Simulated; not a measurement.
In doubt: one-shot GW on d or f shells is unsure, so the values of those runs are not to be relied on.

Two G0W0 runs on GaCuSe2 (I-42d).

```xyz
8
Lattice="-2.8096 2.8096 5.5130 2.8096 -2.8096 5.5130 2.8096 2.8096 -5.5130" Properties=species:S:1:pos:R:3 pbc="T T T"
Ga    0.0000    0.0000    5.5130
Ga    2.8096    0.0000    2.7565
Cu    0.0000    0.0000    0.0000
Cu    0.0000    2.8096    2.7565
Se    1.4083    1.4048    1.3783
Se    1.4048    4.2108   -1.3783
Se    1.4013    1.4048    6.8913
Se    1.4048   -1.4013    4.1348
```

The cell and positions come from the Crystallography Open Database and are kept as given unless a step says otherwise.

The first (start PBE, 4×4×4 mesh, 395 empty bands, screening to 300 eV, PAW set soft_1 files; 1 × NVIDIA H100 80GB HBM3 (shared by 6 runs) with 2 threads of AMD EPYC 7R13 (Zen 3), shared host) gave, on its mesh: starting gap 0.23 eV, G0W0 gap 0.67 eV, RPA ε∞ (mean) 75.75, 2.4 min.

The second changes start from PBE to LDA and screening cutoff (eV) from 300 to 100. What does it give?

It gave: starting gap 0.08 eV, G0W0 gap 0.77 eV, RPA ε∞ (mean) 1337.00, 64 s. The G0W0 gap moves by +0.10 eV, −0.16 eV from the start and +0.25 eV from the correction. Σc changes by −0.40 eV at the valence top and −0.05 eV at the conduction bottom, and Σx − Vxc between them by −0.09 eV.

Limits: not at the basis limit; mesh may overstate the screening; screening runs away on this mesh; d shell near the gap, gap tends to lie low; no spin-orbit coupling; coarse k mesh.

[Paths, hosts, dates, memory and timing lines, banners, echoed tables and standing remarks are left out of the program output.]

[Logs are printed without paths, hosts, clocks, repeated set-up lines and the standing remarks that a program may print on its own settings, such as how far it seeks lower states.]

[Runs of the session that timed out or met a known fault of the program may be left out.]

[Cells called generated may have been cut or substituted from an entry of the Crystallography Open Database or the Materials Project.]

[Hosts, paths, dates, database ids (printed as entryN), source tags and the programs' standing remarks are cut or masked in the printed files.]
